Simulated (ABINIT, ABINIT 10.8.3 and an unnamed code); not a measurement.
# Cl (Cmce): one GW calculation in two programs

Aim: repeat a many-body step on Cl (Cmce) in a second program.

Main program and level: ABINIT 10.8.3 and the unnamed code; PBE and many-body steps on it, plane waves.

This is a report of a sequence of runs, with most program output left out.

## Step 1: The starting structure

The structure is orthorhombic, space group Cmce (No. 64). The conventional cell has a = 6.290 Å, b = 4.500 Å, c = 8.210 Å, α = 90.00°, β = 90.00°, γ = 90.00°. Nearest to Cl lie 1 Cl at 2.02 Å.

The cell and positions come from the Crystallography Open Database and are kept as given unless a step says otherwise.

## Step 2: Empty states on the mesh, 4×4×2 mesh, 768 bands

This step: ABINIT 10.8.3; DFT, PBE, plane waves, norm-conserving pseudopotentials.

The sums over transitions need many empty states on a uniform mesh; this step solves for them.

Input file run.abi:

```
acell 3*1.0 Angstrom
rprim 
  3.145000000000 -2.250000000000 0.000000000000
  3.145000000000 2.250000000000 0.000000000000
  0.000000000000 0.000000000000 8.210000000000
ntypat 1
znucl 17
natom 4
typat 1 1 1 1
xred 
  0.870000000000 0.130000000000 0.100000000000
  0.630000000000 0.370000000000 0.600000000000
  0.130000000000 0.870000000000 0.900000000000
  0.370000000000 0.630000000000 0.400000000000
pp_dirpath "pseudos"
pseudos "Cl.upf"
ecut 25
ngkpt 4 4 2
nshiftk 1
shiftk 0 0 0
kptopt 1
chksymbreak 0
irdden 1
istwfk *1
nband 768
prtvol 0
optdriver 6
gwr_task "HDIAGO"
paral_kgb 0
occopt 1
indata_prefix "in"
outdata_prefix "out"
tmpdata_prefix "tmp"
```

On the command line:

```bash
$ OMP_NUM_THREADS=1 mpirun -n 4 abinit run.abi > log
```

On 4 MPI ranks of Arm Neoverse V1, shared host.

Numbers from this step:

```
gap                                                           : 2.469 eV
k of the valence top                                          : 0.5, 0.5, 0
k of the conduction bottom                                    : 0, 0, 0
least direct gap                                              : 2.525 eV
k points computed                                             : 14
lowest point of the top converged band, above the valence top : 193.1638 eV
```

On this mesh the gap is 2.469 eV.

The density comes from a self-consistent run that is not shown.

## Step 3: Screening, 4×4×2 mesh, 318 bands, screening to 176.9 eV

The RPA dielectric matrix is built and inverted for each q.

This step: RPA screening on PBE, plane waves, norm-conserving pseudopotentials.

Edit run.abi of step 2 so:

```diff
@@ -22,10 +22,11 @@
 chksymbreak 0
-irdden 1
 istwfk *1
-nband 768
-prtvol 0
-optdriver 6
-gwr_task "HDIAGO"
-paral_kgb 0
 occopt 1
+irdwfk 1
+optdriver 3
+nband 318
+ecuteps 6.5
+inclvkb 2
+awtr 1
+symchi 1
 indata_prefix "in"
```

Numbers from this step:

| Property | Result |
| --- | --- |
| ε∞ with local fields, on this mesh, along the program's q direction | 2.811 |
| the same without local fields | 3.462 |
| plasma frequency | 18.23 eV |
| plane waves in the screening matrix | 611 |

Local fields lower ε∞ by 19 %. On a Γ-centred mesh this coarse the value itself is usually too large, while a short band sum pulls it down.

## Step 4: ABINIT, norm-conserving, Godby-Needs plasmon pole

The self-energy is evaluated for the states that the input lists, and the levels follow from it, in one-shot runs by the linearised quasiparticle equation.

This step: G0W0 on PBE, plane waves, norm-conserving pseudopotentials.

Edit run.abi of step 3 so:

```diff
@@ -25,8 +25,17 @@
 irdwfk 1
-optdriver 3
+optdriver 4
 nband 318
+gwcalctyp 0
+ecutsigx 25
+symsigma 1
+nkptgw 2
+kptgw 
+  0.5000000000 0.5000000000 0.0000000000
+  0.0000000000 0.0000000000 0.0000000000
+bdgw 
+  13 16
+  13 16
 ecuteps 6.5
-inclvkb 2
-awtr 1
-symchi 1
+irdscr 1
+ppmodel 1
 indata_prefix "in"
```

This step gave:

```
G0W0 gap on the points computed              : 5.621 eV
starting gap on the mesh                     : 2.469 eV
k of the valence top                         : 0.5, 0.5, 0
k of the conduction bottom                   : 0, 0, 0
Z at the valence top                         : 0.789
Z at the conduction bottom                   : 0.791
least direct G0W0 gap on the computed points : 5.672 eV
```

The gap on the mesh goes from 2.47 eV to 5.62 eV, a correction of +3.15 eV.

## Step 5: Screening, 4×4×2 mesh, 318 bands, screening to 176.9 eV

This step: RPA screening on PBE, plane waves, norm-conserving pseudopotentials.

Edit run.abi of step 4 so:

```diff
@@ -25,17 +25,14 @@
 irdwfk 1
-optdriver 4
+optdriver 3
 nband 318
-gwcalctyp 0
-ecutsigx 25
-symsigma 1
-nkptgw 2
-kptgw 
-  0.5000000000 0.5000000000 0.0000000000
-  0.0000000000 0.0000000000 0.0000000000
-bdgw 
-  13 16
-  13 16
 ecuteps 6.5
-irdscr 1
-ppmodel 1
+inclvkb 2
+awtr 1
+symchi 1
+gwcalctyp 2
+nfreqre 16
+freqremax 40 eV
+nfreqim 8
+spmeth 1
+nomegasf 120
 indata_prefix "in"
```

Numbers from this step:

```yaml
eps_infinity_with_local_fields_on_this_mesh_along_the_program_s_q_direction: 2.843
the_same_without_local_fields: 3.500
plasma_frequency: 18.23 eV
plane_waves_in_the_screening_matrix: 611
```

## Step 6: ABINIT, norm-conserving, contour deformation

This step: G0W0 on PBE, plane waves, norm-conserving pseudopotentials.

Edit run.abi of step 5 so:

```diff
@@ -25,14 +25,17 @@
 irdwfk 1
-optdriver 3
+optdriver 4
 nband 318
+gwcalctyp 2
+ecutsigx 25
+symsigma 1
+nkptgw 2
+kptgw 
+  0.5000000000 0.5000000000 0.0000000000
+  0.0000000000 0.0000000000 0.0000000000
+bdgw 
+  13 16
+  13 16
 ecuteps 6.5
-inclvkb 2
-awtr 1
-symchi 1
-gwcalctyp 2
-nfreqre 16
-freqremax 40 eV
-nfreqim 8
-spmeth 1
-nomegasf 120
+irdscr 1
+gwmem 01
 indata_prefix "in"
```

This step gave:

- G0W0 gap on the points computed: 5.301 eV
- starting gap on the mesh: 2.469 eV
- k of the valence top: 0.5, 0.5, 0
- k of the conduction bottom: 0, 0, 0
- Z at the valence top: 0.713
- Z at the conduction bottom: 0.712
- least direct G0W0 gap on the computed points: 5.331 eV

Against G0W0 in ABINIT (4×4×2 mesh, 318 bands, screening to 176.9 eV, Godby-Needs plasmon pole), the gap moves by −0.320 eV.

## Step 7: unnamed code, norm-conserving, Godby-Needs plasmon pole

This step: unnamed code; G0W0 on PBE, plane waves, norm-conserving pseudopotentials.

G0W0 replaces the xc potential by the self-energy, built once from these orbitals. Only a window of levels is corrected, while the sums run over the empty bands that the input names.

Input file input.yaml:

```yaml
crystal:
  lattice:
    - [3.145, -2.25, 0.0]
    - [3.145, 2.25, 0.0]
    - [0.0, 0.0, 8.21]
  atoms:
    - { symbol: Cl, position: [0.87, 0.13, 0.1] }
    - { symbol: Cl, position: [0.63, 0.37, 0.6] }
    - { symbol: Cl, position: [0.13, 0.87, 0.9] }
    - { symbol: Cl, position: [0.37, 0.63, 0.4] }
kpoints:
  mp_grid: { grid: [4, 4, 2] }
hamiltonian:
  xc: pbe
  pseudopotentials: { kind: nc, accuracy: standard }
scf:
  occupations: { method: fixed }
gw:
  n_empty_bands: 304
  ecut_chi: 176.87
  qp_bands: [v2, c2]
  qp_kpoints: [[0.5, 0.5, 0.0], [0.0, 0.0, 0.0]]
  screening: { model: godby_needs }
  pair_densities: pseudo
  plasmon_pole_fit_frequency: 18.2284
basis:
  ecutwfc: 680.28
```

On the command line:

```bash
$ dft run input.yaml --threads 4 --pin off --max-ram 14745MiB --backend cpu --events-out ev --progress --plain --runs-dir out
```

Run time: 91 s. Hardware: 4 threads; peak memory 1.5 GiB; 5.9 min of CPU time.

Numbers from this step:

- G0W0 gap on the points computed: 5.597 eV
- starting gap on the mesh: 2.469 eV
- Z at the valence top: 0.7846
- Z at the conduction bottom: 0.7864
- k of the valence top: -0.5, -0.5, 0
- k of the conduction bottom: 0, 0, 0
- gap by the linearised equation: 5.635 eV

Against G0W0 in ABINIT (4×4×2 mesh, 318 bands, screening to 176.9 eV, Godby-Needs plasmon pole), the gap moves by −0.024 eV.

## Step 8: unnamed code, PAW, contour deformation

This step: G0W0 on PBE, plane waves, PAW.

input.yaml, the sections that differ from step 7:

```yaml
hamiltonian:
  xc: pbe
gw:
  n_empty_bands: 304
  ecut_chi: 176.87
  qp_bands: [v2, c2]
  qp_kpoints: [[0.5, 0.5, 0.0], [0.0, 0.0, 0.0]]
  screening: { model: contour_deformation }
# crystal, kpoints, scf: as in step 7
# basis: removed
```

Wall time 92 s (4 threads); peak memory 1 GiB.

Numbers from this step:

```
G0W0 gap on the points computed : 5.342 eV
starting gap on the mesh        : 2.491 eV
Z at the valence top            : 0.7408
Z at the conduction bottom      : 0.7425
k of the valence top            : -0.5, -0.5, 0
k of the conduction bottom      : 0, 0, 0
gap by the linearised equation  : 5.531 eV
```

Against G0W0 in ABINIT (4×4×2 mesh, 318 bands, screening to 176.9 eV, contour deformation), the gap moves by +0.041 eV.

## Step 9: unnamed code, norm-conserving, contour deformation

This step: G0W0 on PBE, plane waves, norm-conserving pseudopotentials.

Edit input.yaml of step 8 so:

```diff
@@ -14,2 +14,3 @@
   xc: pbe
+  pseudopotentials: { kind: nc, accuracy: standard }
 scf:
@@ -22 +23,4 @@
   screening: { model: contour_deformation }
+  pair_densities: pseudo
+basis:
+  ecutwfc: 680.28
```

Wall time 1.8 min (4 threads); peak memory 1.5 GiB.

This step gave:

```yaml
g0w0_gap_on_the_points_computed: 5.256 eV
starting_gap_on_the_mesh: 2.469 eV
k_of_the_valence_top: -0.5, -0.5, 0
k_of_the_conduction_bottom: 0, 0, 0
gap_by_the_linearised_equation: 5.458 eV
```

Against G0W0 in ABINIT (4×4×2 mesh, 318 bands, screening to 176.9 eV, contour deformation), the gap moves by −0.045 eV.

## Step 10: The runs together

Times are wall times on the hardware named with each run, good to a factor of about two.

```csv
run,mesh,bands,screening cutoff (eV),DFT gap (eV),gap on the mesh (eV),direct (eV),ε∞ used,time
"ABINIT, norm-conserving, Godby-Needs plasmon pole",4×4×2,318,176.9,2.469,5.621,5.672,2.81,-
"ABINIT, norm-conserving, contour deformation",4×4×2,318,176.9,2.469,5.301,5.331,2.84,-
"unnamed code, norm-conserving, Godby-Needs plasmon pole",4×4×2,318,176.87,2.469,5.597,-,2.98,91 s
"unnamed code, PAW, contour deformation",4×4×2,318,176.87,2.491,5.342,-,2.97,92 s
"unnamed code, norm-conserving, contour deformation",4×4×2,318,176.87,2.469,5.256,-,2.98,1.8 min
```

## Step 11: What came out

```json
{"ABINIT, norm-conserving, Godby-Needs plasmon pole": "5.621 eV", "ABINIT, norm-conserving, contour deformation": "5.301 eV", "unnamed code, norm-conserving, Godby-Needs plasmon pole": "5.597 eV", "unnamed code, PAW, contour deformation": "5.342 eV", "unnamed code, norm-conserving, contour deformation": "5.256 eV", "known limits": "not at the basis limit; coarse k mesh"}
```

What this shows: unnamed code, norm-conserving, Godby-Needs plasmon pole lies −0.024 eV from ABINIT, norm-conserving, Godby-Needs plasmon pole; the starts differ by +0.0001 eV and the shifts by −0.025 eV. The unnamed code solves the quasiparticle equation for its root while ABINIT linearises it; linearised, the unnamed code gives 5.634 eV, +0.013 eV from ABINIT. The unnamed code, PAW, contour deformation lies +0.041 eV from ABINIT, norm-conserving, contour deformation; the starts differ by +0.022 eV and the shifts by +0.019 eV. The unnamed code solves the quasiparticle equation for its root while ABINIT linearises it; linearised, the unnamed code gives 5.530 eV, +0.229 eV from ABINIT. The unnamed code, norm-conserving, contour deformation lies −0.045 eV from ABINIT, norm-conserving, contour deformation; the starts differ by +0.0001 eV and the shifts by −0.045 eV. The unnamed code solves the quasiparticle equation for its root while ABINIT linearises it; linearised, the unnamed code gives 5.458 eV, +0.157 eV from ABINIT. Rows with PAW differ in potentials and in the treatment of core-valence exchange; only pairs with norm-conserving files and the same frequency model test the programs themselves. The unnamed code builds its density on the GW mesh itself and its time holds the whole chain; ABINIT read a density from a denser mesh. Bands and cutoff are finite, so the gap is not at the basis limit. The miss can reach some tenths of an eV and take either sign; the mesh is an error of its own. In the G0W0 runs levels were corrected at 2 k points alone, so a gap called «on the mesh» is the least over those, and an edge elsewhere would be missed. The 4×4×2 mesh is coarse for this cell (its supercell is 15 Å along the shortest edge). The RPA ε∞ on it, from the PBE start, is 2.12, 2.87 and 3.97; such meshes misread the long-range screening, most where the gap is narrow. The program marks a band-edge row as in doubt, so the gap is less sure than its digits.

[Paths, hosts, dates, memory and timing lines, banners, echoed tables and standing remarks are left out of the program output.]

[Logs are printed without paths, hosts, clocks, repeated set-up lines and the standing remarks that a program may print on its own settings, such as how far it seeks lower states.]

[Runs of the session that timed out or met a known fault of the program may be left out.]

[Hosts, paths, dates, database ids (printed as entryN), source tags and the programs' standing remarks are cut or masked in the printed files.]

[G0W0 gaps are taken among the corrected bands and points alone; a level outside them can change the order at an edge.]

[Where the unnamed code stands beside ABINIT at settings called matched, ABINIT's density can come from a denser mesh and the files from another edition; pairs whose starting gaps differed by over 0.03 eV were left out, so agreement reads better than it is.]
